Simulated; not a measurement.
# BP (F-43m): the host for defect calculations, part 2 of 2

Before any defect goes in: BP (F-43m) at rest, and how it screens a charge.

Plane-wave PAW DFT, r2SCAN; relaxation of the host's cell and atoms (the session's first sound run).

So far, mean electronic dielectric tensor: step 3 (dielectric tensors of the host) 9.31.

## 4. Primitive cell on a dense mesh

A dense mesh gives the host's converged energy, against which the supercell's sampling is tested.

This step: plane-wave PAW DFT, r2SCAN; single point of the host's primitive cell on a dense mesh.

Contents of dense/input.yaml:

```yaml
crystal:
  lattice:
    - [0.0, 2.2682675681, 2.2682675681]
    - [2.2682675681, 0.0, 2.2682675681]
    - [2.2682675681, 2.2682675681, 0.0]
  atoms:
    - { symbol: B, position: [0.0, 0.0, 0.0] }
    - { symbol: P, position: [0.75, 0.75, 0.75] }
basis:
  ecutwfc: 500
  xc_grid: 2
hamiltonian:
  xc: r2scan
kpoints:
  mp_grid: { grid: [11, 11, 11] }
scf:
  occupations: { method: fermi_dirac, width: 0.01 }
  max_iter: 80
```

Launch:

```sh
dft run input.yaml --threads 4 --pin off --max-ram 7536MiB --backend cpu --events-out ev --progress --plain --runs-dir out
```

Numbers of over 12 decimals in the logs are rounded to 6 here.

What it wrote:

```text
[...]
Crystal: 2 atoms, lattice volume = 23.341 Å³
Basis set: ecut = 500 eV, 609 PW (Γ), exchange–correlation on 48×48×48 points (8 copies of the dense FFT grid, shifted against one another)
Bands: 8, of which v1, the nominal top of the filled ones, is band 4 counted from 1 (3 counted from 0)
Symmetry: 24 space group operations
[...]
k-points: 56 of 1331 (time reversal used)
[...]
SCF iter   1: F=—  HF=-916.651326 eV  |F-HF|=—  |Δ(HF+E_count)|=         —  Δρ=4.40e-3  dr2=2.28e-3  dr2_τ=1.31e-1  ethr=1.77e-3  ⟨swp⟩=6.4  Hψ=4316  notcnv=0
[...]
SCF iter   6: F=-916.687299 eV  HF=-916.687299 eV  |F-HF|=4.94e-9  |Δ(HF+E_count)|=   4.99e-8  Δρ=7.52e-6  dr2=5.83e-9  dr2_τ=4.62e-10  ethr=1.25e-9  ⟨swp⟩=2.0  Hψ=896  notcnv=0
SCF 1 converged in 6 iterations: F = -916.687299 eV  dr2 = 5.83e-9
[...]
SCF converged after 6 iterations
Free energy (F): -916.687299 eV
[...]
Internal energy: -916.687299 eV  (E = F + TS)
E sigma→0 (E₀):  -916.687299 eV
Fermi energy:    9.965699 eV
[...]
```

The job ended after 0.66 s (4 threads of Arm Neoverse V1, shared host; peak memory 0.25 GiB; 2.2 s of CPU time).

## 5. Self-consistent run

This step: plane-wave PAW DFT, r2SCAN; single point of the defect-free supercell, a test of its k-points.

System of this step: BP (F-43m). The cell holds 54 atoms: 27 B and 27 P. Its edges and angles: a = 9.623 Å, b = 9.623 Å, c = 9.623 Å, α = 60.0°, β = 60.0°, γ = 60.0°.

Contents of pristine.sampling/input.yaml:

```yaml
crystal:
  lattice:
    - [0.0, 6.8048027042, 6.8048027042]
    - [6.8048027042, 0.0, 6.8048027042]
    - [6.8048027042, 6.8048027042, 0.0]
  atoms:
    - { symbol: B, position: [0.0, 0.0, 0.0] }
    - { symbol: P, position: [0.25, 0.25, 0.25] }
    - { symbol: B, position: [0.0, 0.0, 0.3333333333] }
    - { symbol: P, position: [0.25, 0.25, 0.5833333333] }
    - { symbol: B, position: [0.0, 0.0, 0.6666666667] }
    - { symbol: P, position: [0.25, 0.25, 0.9166666667] }
    - { symbol: B, position: [0.0, 0.3333333333, 0.0] }
    - { symbol: P, position: [0.25, 0.5833333333, 0.25] }
    - { symbol: B, position: [0.0, 0.3333333333, 0.3333333333] }
    - { symbol: P, position: [0.25, 0.5833333333, 0.5833333333] }
    - { symbol: B, position: [0.0, 0.3333333333, 0.6666666667] }
    - { symbol: P, position: [0.25, 0.5833333333, 0.9166666667] }
    - { symbol: B, position: [0.0, 0.6666666667, 0.0] }
    - { symbol: P, position: [0.25, 0.9166666667, 0.25] }
    - { symbol: B, position: [0.0, 0.6666666667, 0.3333333333] }
    - { symbol: P, position: [0.25, 0.9166666667, 0.5833333333] }
    - { symbol: B, position: [0.0, 0.6666666667, 0.6666666667] }
    - { symbol: P, position: [0.25, 0.9166666667, 0.9166666667] }
    - { symbol: B, position: [0.3333333333, 0.0, 0.0] }
    - { symbol: P, position: [0.5833333333, 0.25, 0.25] }
    - { symbol: B, position: [0.3333333333, 0.0, 0.3333333333] }
    - { symbol: P, position: [0.5833333333, 0.25, 0.5833333333] }
    - { symbol: B, position: [0.3333333333, 0.0, 0.6666666667] }
    - { symbol: P, position: [0.5833333333, 0.25, 0.9166666667] }
    - { symbol: B, position: [0.3333333333, 0.3333333333, 0.0] }
    - { symbol: P, position: [0.5833333333, 0.5833333333, 0.25] }
    - { symbol: B, position: [0.3333333333, 0.3333333333, 0.3333333333] }
    - { symbol: P, position: [0.5833333333, 0.5833333333, 0.5833333333] }
    - { symbol: B, position: [0.3333333333, 0.3333333333, 0.6666666667] }
    - { symbol: P, position: [0.5833333333, 0.5833333333, 0.9166666667] }
    - { symbol: B, position: [0.3333333333, 0.6666666667, 0.0] }
    - { symbol: P, position: [0.5833333333, 0.9166666667, 0.25] }
    - { symbol: B, position: [0.3333333333, 0.6666666667, 0.3333333333] }
    - { symbol: P, position: [0.5833333333, 0.9166666667, 0.5833333333] }
    - { symbol: B, position: [0.3333333333, 0.6666666667, 0.6666666667] }
    - { symbol: P, position: [0.5833333333, 0.9166666667, 0.9166666667] }
    - { symbol: B, position: [0.6666666667, 0.0, 0.0] }
    - { symbol: P, position: [0.9166666667, 0.25, 0.25] }
    - { symbol: B, position: [0.6666666667, 0.0, 0.3333333333] }
    - { symbol: P, position: [0.9166666667, 0.25, 0.5833333333] }
    - { symbol: B, position: [0.6666666667, 0.0, 0.6666666667] }
    - { symbol: P, position: [0.9166666667, 0.25, 0.9166666667] }
    - { symbol: B, position: [0.6666666667, 0.3333333333, 0.0] }
    - { symbol: P, position: [0.9166666667, 0.5833333333, 0.25] }
    - { symbol: B, position: [0.6666666667, 0.3333333333, 0.3333333333] }
    - { symbol: P, position: [0.9166666667, 0.5833333333, 0.5833333333] }
    - { symbol: B, position: [0.6666666667, 0.3333333333, 0.6666666667] }
    - { symbol: P, position: [0.9166666667, 0.5833333333, 0.9166666667] }
    - { symbol: B, position: [0.6666666667, 0.6666666667, 0.0] }
    - { symbol: P, position: [0.9166666667, 0.9166666667, 0.25] }
    - { symbol: B, position: [0.6666666667, 0.6666666667, 0.3333333333] }
    - { symbol: P, position: [0.9166666667, 0.9166666667, 0.5833333333] }
    - { symbol: B, position: [0.6666666667, 0.6666666667, 0.6666666667] }
    - { symbol: P, position: [0.9166666667, 0.9166666667, 0.9166666667] }
basis:
  ecutwfc: 500
  xc_grid: 2
hamiltonian:
  xc: r2scan
kpoints:
  mp_grid: { grid: [1, 1, 1], shift: [0.25, 0.25, 0.25] }
scf:
  occupations: { method: fermi_dirac, width: 0.01 }
  max_iter: 80
```

What it wrote:

```text
[...]
Crystal: 54 atoms, lattice volume = 630.197 Å³
Basis set: ecut = 500 eV, 16049 PW (Γ), exchange–correlation on 144×144×144 points (8 copies of the dense FFT grid, shifted against one another)
Bands: 162, of which v1, the nominal top of the filled ones, is band 108 counted from 1 (107 counted from 0)
Symmetry: 162 space group operations
k-points: 1
[...]
SCF iter   1: F=—  HF=-24741.247473 eV  |F-HF|=—  |Δ(HF+E_count)|=         —  Δρ=7.36e-3  dr2=1.83e-1  dr2_τ=3.86e0  ethr=1.77e-3  ⟨swp⟩=8.0  Hψ=830  notcnv=0
[...]
SCF iter   3: F=—  HF=-24742.352973 eV  |F-HF|=—  |Δ(HF+E_count)|=   1.65e-2  Δρ=8.38e-4  dr2=3.31e-3  dr2_τ=9.37e-4  ethr=3.64e-5  ⟨swp⟩=3.0  Hψ=216  notcnv=0  defer=8
automatic band count: iteration 3 solves 125 bands in place of 162: the levels show a gap, and the empty bands left out lie too high to hold charge; the band table lists the bands solved (type scf.n_extra_bands for more)
SCF iter   4: F=—  HF=-24742.353014 eV  |F-HF|=—  |Δ(HF+E_count)|=   4.11e-5  Δρ=3.89e-4  dr2=5.41e-4  dr2_τ=4.60e-5  ethr=1.53e-6  ⟨swp⟩=3.0  Hψ=234  notcnv=0  defer=8
[...]
SCF iter   7: F=-24742.353009 eV  HF=-24742.353009 eV  |F-HF|=4.30e-8  |Δ(HF+E_count)|=   6.08e-7  Δρ=7.82e-6  dr2=1.98e-7  dr2_τ=1.05e-8  ethr=2.92e-10  ⟨swp⟩=3.0  Hψ=238  notcnv=0
SCF 1 converged in 7 iterations: F = -24742.353009 eV  dr2 = 1.98e-7
[...]
SCF converged after 7 iterations
Free energy (F): -24742.353009 eV
[...]
Internal energy: -24742.353009 eV  (E = F + TS)
E sigma→0 (E₀):  -24742.353009 eV
Fermi energy:    10.067089 eV
[...]
```

Elapsed: 5.2 s, on 4 threads; peak memory 1.1 GiB.

This step gave:

```yaml
energy_over_dense_mesh: 0.1519 eV/atom
```

## 6. Summary of results

```yaml
primitive_cell_vectors_lengths: 3.208, 3.208, 3.208 Å
electronic_dielectric_constant: 9.31
static_dielectric_constant: 9.42
gap_on_the_k_mesh_of_the_response_run_pbesol: 1.15 eV
energy_an_atom_at_one_point_at_less_that_on_the_dense_mesh: 0.152 eV
```

What this shows: The k-mesh can miss the band edges, so this gap is an upper bound at this level. All at zero temperature.

[Logs are printed without paths, hosts, clocks, repeated set-up lines and the standing remarks that a program may print on its own settings, such as how far it seeks lower states.]

[Hosts, paths, dates, database ids (printed as entryN), source tags and the programs' standing remarks are cut or masked in the printed files.]

[Runs of the host that timed out are not shown.]

[For some hosts the program warned that the k-mesh of the response run may be too coarse for force constants and the static dielectric constant; such warnings are not always shown.]

[The program warned that the k-mesh of a response run behind this text may be too coarse: force constants, and the static dielectric constant and all else formed from them, are not shown converged.]
